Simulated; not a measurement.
# GaS (R-3m): refractive index against wavelength

The refractive index of GaS (R-3m) along x below the direct gap (1.68 eV on the mesh) is read from one computed spectrum, n = √(Re ε). x, y and z are the Cartesian axes of the input cell.

The structure is trigonal, space group R-3m (No. 166). Conventional cell: a = 3.604 Å, b = 3.604 Å, c = 23.968 Å, α = 90.00°, β = 90.00°, γ = 120.00°. Around Ga on site c lie 3 S at 2.34 Å and 1 Ga at 2.44 Å. Around S on site c lie 3 Ga at 2.34 Å.

Method: PBE, independent particles, k-mesh 10×10×10 with interpolation inside its cells, Gaussian parameter 0.2 eV.

Launch of the response step: `dft run input.yaml --threads 2 --pin off --max-ram 5120MiB --backend cpu --events-out ev --progress --plain --runs-dir out`. The run took 23.6 min, on 2 threads of Arm Neoverse N1, with other jobs on the host.

```tsv
wavelength (nm)	photon energy E (eV)	n
3000	0.413	2.6768
2000	0.620	2.6857
1550	0.800	?
1310	0.946	2.7077
1064	1.165	2.7284
```

In the single-oscillator model n² − 1 = E₀E_d/(E₀² − E²), so 1/(n² − 1) = E₀/E_d − E²/(E₀E_d) is linear in E².

Working, on the rows shown:

| x = E² (eV²) | y = 1/(n² − 1) |
| --- | --- |
| 0.170801 | 0.162199 |
| 0.384302 | 0.160953 |
| 0.895757 | 0.157937 |
| 1.35784 | 0.155179 |

Means: x̄ = 0.70218, ȳ = 0.15907. Σ(x − x̄)(y − ȳ) = -0.005032, Σ(x − x̄)² = 0.8508. Slope = -0.005032 / 0.8508 = -0.005914; intercept = ȳ − slope · x̄ = 0.16322. Turned back into n, the line misses the rows shown by at most 0.00011.

Task: What does the fit predict for the withheld row, and how well does it do?

Result: At x = 0.63984 the line gives y = 0.15944, that is 2.6967. The run gave 2.6965, so the interpolation is off by 0.00019, 0.4 % of the range in the table.

Refitted with all rows, the slope is -0.005916 and the intercept 0.16323. These give E₀ = √(intercept/−slope) = 5.25 eV and E_d = E₀/intercept = 32.2 eV; E₀ is 3.1 times the direct gap. The electronic limit at long wavelengths, without lattice vibrations, is n = √(1 + 1/intercept) = 2.670. Excitons are left out and so are local fields; PBE gaps are as a rule too small. Spin-orbit coupling is left out.

[Logs are printed without paths, hosts, clocks, repeated set-up lines and the standing remarks that a program may print on its own settings, such as how far it seeks lower states.]
